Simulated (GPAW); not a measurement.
BN (P6_3/mmc), treated twice.

The database entry behind the starting cell differs from later determinations by our own check (about 0.3 % short, minor phase), so it need not match the best structure at ambient conditions.

```xyz
4
Lattice="2.4982 0.0000 0.0000 -1.2491 2.1635 0.0000 0.0000 0.0000 6.6357" Properties=species:S:1:pos:R:3 pbc="T T T"
B     0.0000    1.4424    1.6589
B     1.2491    0.7212    4.9768
N     0.0000    1.4424    4.9768
N     1.2491    0.7212    1.6589
```

The cell and positions come from the Crystallography Open Database and are kept as given unless a step says otherwise.

The first (GPAW, G0W0 on PBE, PAW, 6×6×4 mesh, 196 bands, screening to 180 eV, Godby-Needs plasmon pole) moved the gap on the mesh from 4.28 eV to 5.93 eV.

**Question.** What gap does the second give (GPAW, one-shot PBE0 on PBE, PAW, 6×6×4 mesh, static)?

6.33 eV, that is +0.40 eV from the first. A hybrid holds a fixed share of exchange, and no screening is computed.

The 6×6×4 mesh is coarse for this cell, which bears on the long-range parts of exchange and screening.

Wall times in the study that this comes from, which may hold more runs than are used here (GPAW, BN, 4 atoms, cutoff 600 eV), all on 8 MPI ranks of Intel Xeon 6975P-C (Granite Rapids), shared host:

| run | level | k-mesh | bands | screening cutoff | frequencies | wall time |
| --- | --- | --- | --- | --- | --- | --- |
| SCF | PBE | 9×9×4 | – | – | – | 4 s |
| states at fixed density | PBE | 6×6×4 | 433 | – | – | 6.5 s |
| G0W0 | PBE | 6×6×4 | 196 | 180 eV | plasmon pole | 97 s |
| hybrid levels | PBE0 on PBE | 6×6×4 | – | – | – | 3.3 s |

Each time is that of one step. Some steps read the files of earlier runs, which need not all be listed here.

[Paths, hosts, dates, memory and timing lines, banners, echoed tables and standing remarks are left out of the program output.]

[Logs are printed without paths, hosts, clocks, repeated set-up lines and the standing remarks that a program may print on its own settings, such as how far it seeks lower states.]

[Runs of the session that timed out or met a known fault of the program may be left out.]

[Hosts, paths, dates, database ids (printed as entryN), source tags and the programs' standing remarks are cut or masked in the printed files.]
